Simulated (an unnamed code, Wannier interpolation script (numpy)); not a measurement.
# PtAu: Hall response under strain, part 2 of 2

How sensitive is the Hall response of PtAu to the lattice?

unnamed code; LDA, plane waves, spinors with spin–orbit coupling; Wannier interpolation.

So far. Step 7 (Berry-phase sums): The model follows the run's bands within 1.5 eV of the Fermi energy to 3.3 meV r.m.s. and 19 meV at worst, inside the 50 and 400 meV that were set as limits. Step 7 (Berry-phase sums): On the meshes from coarse to fine the spin Hall component z:xy at 100 K reads 1435, 1391 and 1392 (hbar/e) S/cm. The last step changes it by under 1 %, so at the Fermi energy the sum has settled for this model.

## 8. SCF on spinors, the unnamed code

Level of this step: LDA plane-wave DFT on spinors with spin-orbit coupling, PAW potentials (unnamed code).

The cell is changed (axial strain -0.040, counted from the unstrained cell), and the chain is run anew.

The cell differs from the one that the last finished run ended in (a 4.922 → 4.856 Å, b 4.922 → 4.856 Å, c 4.922 → 4.856 Å, α 32.6 → 34.5°, β 32.6 → 34.5°, γ 32.6 → 34.5°).

input.yaml reads:

```yaml
crystal:
  lattice:
    - [1.43871577, 0.83064294, 4.5632695]
    - [-1.43871577, 0.83064294, 4.5632695]
    - [0.0, -1.66128588, 4.5632695]
  atoms:
    - { symbol: Pt, position: [0.5, 0.5, 0.5] }
    - { symbol: Au, position: [0.0, 0.0, 0.0] }
kpoints:
  mp_grid: { grid: [9, 9, 9] }
  band_path:
    path:
      - [0.0, 0.0, 0.0]
      - [0.5, 0.5, 0.5]
      - [0.8112438648, 0.1887561352, 0.5]
      - [0.4999999995, -0.1887561344, 0.1887561348]
      - [0.4999999999, 5.0e-10, -4.0e-10]
      - [0.0, 0.0, 0.0]
    npoints: 15
scf:
  occupations: { method: fermi_dirac, width: 0.05 }
  n_extra_bands: 17
  max_iter: 120
hamiltonian:
  xc: lda
magnetization:
  noncollinear: true
  spin_orbit: true
output:
  write_bands: true
  eigenvalues: true
checkpoint:
  write: ck
```

On the command line:

```bash
$ dft run input.yaml --threads 4 --pin off --max-ram 9216MiB --backend cpu --events-out ev --progress --plain --runs-dir out
```

Numbers of over 12 decimals in the logs are rounded to 6 here.

The log of the run:

```text
[...]
Crystal: 2 atoms, lattice volume = 32.720 Å³
Basis set: ecut = 420 eV, 651 PW (Γ), FFT grids on a1−a3, a2−a3, a3
Bands: 54, of which v1, the nominal top of the filled ones, is band 37 counted from 1 (36 counted from 0)
Symmetry: 12 space group operations + 12 with time reversal
[...]
k-points: 85 of 729
[...]
k-point 0: bands = [... 33 lower, 19.1245, 20.1556, 20.1556, 20.4380, 20.4380, 20.8096, 20.8096, 25.7919, ... 13 higher]
  k-point 1: bands = [... 33 lower, 18.9829, 19.1910, 19.1910, 20.3635, 20.3635, 22.4180, 22.4180, 25.8312, ... 13 higher]
  k-point 2: bands = [... 33 lower, 18.6738, 19.5242, 19.5242, 20.0918, 20.0918, 23.8908, 23.8908, 26.6795, ... 13 higher]
  k-point 84: bands = [... 33 lower, 18.5528, 18.6101, 18.6101, 19.7487, 19.7487, 20.2332, 20.2332, 33.2884, ... 13 higher]
[key lines of the parts left out:]
SCF converged after 9 iterations
Magnetization: |M| = 0.0000 μB,  M = (+0.0000, +0.0000, +0.0000) μB
Free energy (F): -25179.173667 eV
Fermi energy:    20.863581 eV
```

Elapsed: 6.5 s, on 4 threads of Intel Xeon Platinum 8488C (Sapphire Rapids), shared host; peak memory 0.66 GiB.

Read from the output:

```
Fermi energy : 20.86 eV
```

The run, held to time reversal, converged; its Fermi energy lies at 20.86 eV on this program's zero.

## 9. Overlaps and projections

The Wannier step is made anew for this run.

Trial orbitals: Pt 6s, Pt 6p, Pt 5d, Au 6s, Au 6p and Au 5d (36 spinor functions). The windows are counted from the Fermi energy of the run before: outer to 38.6 eV above it, frozen to 3.0 eV.

input.yaml, the sections that differ from step 8:

```yaml
kpoints:
  mp_grid: { grid: [9, 9, 9] }
checkpoint:
  read: ck
output:
  wannier:
    kmesh: [6, 6, 6]
    projections:
      - { species: Pt, l: s, shell: 6 }
      - { species: Pt, l: p, shell: 6 }
      - { species: Pt, l: d, shell: 5 }
      - { species: Au, l: s, shell: 6 }
      - { species: Au, l: p, shell: 6 }
      - { species: Au, l: d, shell: 5 }
    seedname: w
    disentanglement:
      window: [10.97, 59.47]
      frozen_window: [10.97, 23.86]
      conv_tol: 1.0e-07
      mix: 0.5
    minimise: true
    conv_tol: 1.0e-05
    max_iter: 1500
    write_tb: true
# crystal, scf, hamiltonian, magnetization: as in step 8
```

The log of the run:

```text
[...]
Crystal: 2 atoms, lattice volume = 32.720 Å³
Basis set: ecut = 420 eV, 651 PW (Γ), FFT grids on a1−a3, a2−a3, a3
Bands: 54, of which v1, the nominal top of the filled ones, is band 37 counted from 1 (36 counted from 0)
Symmetry: 12 space group operations + 12 with time reversal
[...]
k-points: 85 of 729
[...]
k-point 1: bands = [... 33 lower, 18.9828, 19.1910, 19.1910, 20.3635, 20.3635, 22.4180, 22.4180, 25.8312, ... 13 higher]
  k-point 2: bands = [... 33 lower, 18.6738, 19.5242, 19.5242, 20.0918, 20.0918, 23.8908, 23.8908, 26.6795, ... 13 higher]
  k-point 84: bands = [... 33 lower, 18.5528, 18.6101, 18.6101, 19.7487, 19.7487, 20.2332, 20.2332, 33.2884, ... 13 higher]
[...]
[key lines of the parts left out:]
SCF converged after 3 iterations
Magnetization: |M| = 0.0000 μB,  M = (+0.0000, +0.0000, +0.0000) μB
Free energy (F): -25179.173667 eV
Fermi energy:    20.863577 eV
```

Wall time 45 s (4 threads); peak memory 1.5 GiB.

Read from the output:

```yaml
gauge_invariant_spread: 29.15 Å²
total_spread: 36.54 Å²
line_searches_of_the_spread: 53
subspace_iterations: 301
mean_miss_of_frozen_states_between_mesh_points: 0.002991 eV
```

## 10. Sums over the zone

The script again builds its own model from the overlaps and sums it.

berry.in reads:

```
seed = w
model = projections
fermi_energy = 20.86358
temperature = 100
threads = 4
electrons = 21
meshes = 18 18 18  36 36 36  54 54 54
reduce_mesh = true
outer_window = 10.97 58.90
frozen_window = 10.97 23.86
subspace_iterations = 15
spread_steps = 150
start = atomic
broadening = 0.1
bands_file = bands.tsv
path = 0 0 0  0.5 0.5 0.5  0.81124386 0.18875614 0.5  0.5 -0.18875613 0.18875613  0.5 5e-10 -4e-10  0 0 0
check_window = 1.5
```

On the command line:

```bash
$ python berry.py berry.in
```

The log of the run:

```text
Wannier interpolation of Berry-phase quantities

 bands 86, functions 36, k-points 216 (6 6 6), neighbours 8
 states in the outer window: 64 to 68; frozen: 20 to 24
 subspace: Omega_I = 29.4605 A^2 after 15 iterations; least singular value of the projections 8.19e-02; spread descent 68 steps; share on the trial orbitals 0.9913
 total spread 47.7789 A^2
   n      centre (A)                     spread (A^2)
   1    0.0000    0.0000    6.8449     1.5852
   2    0.0000    0.0000    6.8449     1.5852
   3    0.0000    0.0000    6.8449     2.2213
   4    0.0000    0.0000    6.8449     2.2213
   5    0.0000    0.0000    6.8449     2.1341
   6    0.0000    0.0000    6.8449     2.1341
[...]
sums are averaged over 24 operations of the point group (12 with time reversal)
 Fermi level of the model for 21 electrons at 100 K: 20.8431 eV (-20 meV from the typed one)

 bands on the path within 1.5 eV of the Fermi level: miss against the run's own, r.m.s. 3.4 meV, largest 25 meV (660 levels)
 model ready after 41 s

 anomalous Hall conductivity at the Fermi level (S/cm)
   mesh            T = 0: yz          zx          xy    |  T: yz          zx          xy       seconds   points summed
   18   18   18          0.0         0.0         0.0  |         0.0         0.0         0.0       4.6      5832
   36   36   36          0.0         0.0         0.0  |         0.0         0.0         0.0       5.4      6912
   54   54   54          0.0         0.0         0.0  |         0.0         0.0         0.0      13.7     18360
 mesh 18 18 18: spin Hall z:xy x:yz y:zx    1808.6    1472.6    1349.9; orbital     348.1   -1578.0    -907.2; Nernst   0.000   0.000   0.000
 mesh 36 36 36: spin Hall z:xy x:yz y:zx    1735.5    1475.6    1354.3; orbital     200.4   -1555.7    -953.3; Nernst   0.000   0.000   0.000
 mesh 54 54 54: spin Hall z:xy x:yz y:zx    1766.6    1492.7    1369.9; orbital     250.0   -1547.5    -920.5; Nernst   0.000   0.000   0.000
 largest part removed by the averaging on the shifted mesh 18 18 18 (noise of model and mesh): ahc 0, shc 12, ohc 36

 at the Fermi level, T = 100 K: states below 20.986, density of states 1.211 /eV a cell
[...]
plasma energies xx yy zz (eV):    5.531    5.531    4.599
[...]
spin Hall conductivity ((hbar/e) S/cm); rows current, columns field
   x       -35.0        0.0        0.0
             0.0       35.0     1492.7
             0.0    -1369.9        0.0
   y         0.0       35.0    -1492.7
            35.0        0.0        0.0
          1369.9        0.0        0.0
   z         0.0     1766.6        0.0
         -1766.6        0.0        0.0
             0.0        0.0        0.0
 orbital (atom-centred) Hall conductivity ((hbar/e) S/cm); rows current, columns field
   x       151.9        0.0        0.0
             0.0     -151.9    -1547.5
             0.0      920.5        0.0
   y         0.0     -151.9     1547.5
          -151.9        0.0        0.0
          -920.5        0.0        0.0
   z         0.0      250.0        0.0
          -250.0        0.0        0.0
             0.0        0.0        0.0
[...]
done after 65 s
```

The job ended after 65 s (4 threads; peak memory 0.98 GiB; 2.4 min of CPU time).

Counting electrons on the dense mesh moves the Fermi energy by -20 meV from the typed one; the mesh and smearing of the self-consistent run and the miss of the model all enter. All sums of the script use the moved value.

The model follows the run's bands within 1.5 eV of the Fermi energy to 3.4 meV r.m.s. and 25 meV at worst, inside the 50 and 400 meV that were set as limits.

On the meshes from coarse to fine the spin Hall component z:xy at 100 K reads 1809, 1736 and 1767 (hbar/e) S/cm. The last step changes it by about 2 %, so at the Fermi energy the sum has settled for this model.

## 11. Side by side

```tsv
run	spin Hall conductivity ((hbar/e) S/cm)	miss along the path near the Fermi energy, r.m.s. (eV)	core-minutes
unstrained	1424	0.00343	7.9
volume strain -0.060	1392	0.00331	7.2
axial strain -0.040	1767	0.00341	7.8
```

The runs together, line z:xy. The spin Hall conductivity, z:xy by shift of the Fermi energy, zero at the neutral filling; values in (hbar/e) S/cm:

```tsv
shift of the Fermi energy (eV)	unstrained	volume strain -0.060	axial strain -0.040
-1.50	855	894	963
-1.35	819	814	886
-1.20	653	456	776
-1.05	109	26.7	339
-0.95	80.2	231	110
-0.80	660	714	635
-0.65	1129	1124	1153
-0.50	1442	1450	1454
-0.35	1471	1453	1621
-0.20	1477	1444	1691
-0.05	1410	1368	1759
0.00	1424	1392	1767
0.05	1424	1401	1779
0.20	1526	1475	1760
0.35	1542	1592	1427
0.50	1290	1423	1163
0.65	1007	1155	912
0.80	837	932	782
0.95	686	775	656
1.05	612	684	625
1.20	574	630	558
1.35	481	545	498
1.50	461	481	480
```

The three components z:xy, x:yz and y:zx, in (ħ/e) S/cm:

```tsv
run	z:xy	x:yz	y:zx
unstrained	1424	1574	1405
volume strain -0.060	1392	1662	1458
axial strain -0.040	1767	1493	1370
```

## 12. Results

```
spin Hall conductivity z:xy, unstrained           : 1424 (hbar/e) S/cm
spin Hall conductivity z:xy, volume strain -0.060 : 1392 (hbar/e) S/cm
spin Hall conductivity z:xy, axial strain -0.040  : 1767 (hbar/e) S/cm
```

What this shows: The component that moves most, z:xy, spans 1392 to 1767 (ħ/e) S/cm over the 3 runs whose values stand. Atoms moved with the cell and were not relaxed. Some of the Wannier steps also ran the program's own minimisation, which adds to their cost and isn't used in the sums. Axial strain changes the main axis by the stated share at fixed volume. Only the intrinsic part is computed; wherever there are carriers, scattering adds side-jump and skew parts of either sign. The cell comes from a database of computed structures and need not be a phase that has been made.

[Logs and program files are shortened in this print: banners, set-up blocks, solver, clock and traceback lines can be left out without a mark of their own.]

[Logs are printed without paths, hosts, clocks, repeated set-up lines and the standing remarks that a program may print on its own settings, such as how far it seeks lower states.]

[Hosts, paths, dates, database ids (printed as entryN), source tags and the programs' standing remarks are cut or masked in the printed files.]

[Where a cell is said to come from a database of computed structures, the database is the Materials Project.]

[Lattice constants of own cells that a recipe calls measured were typed without a cited source.]
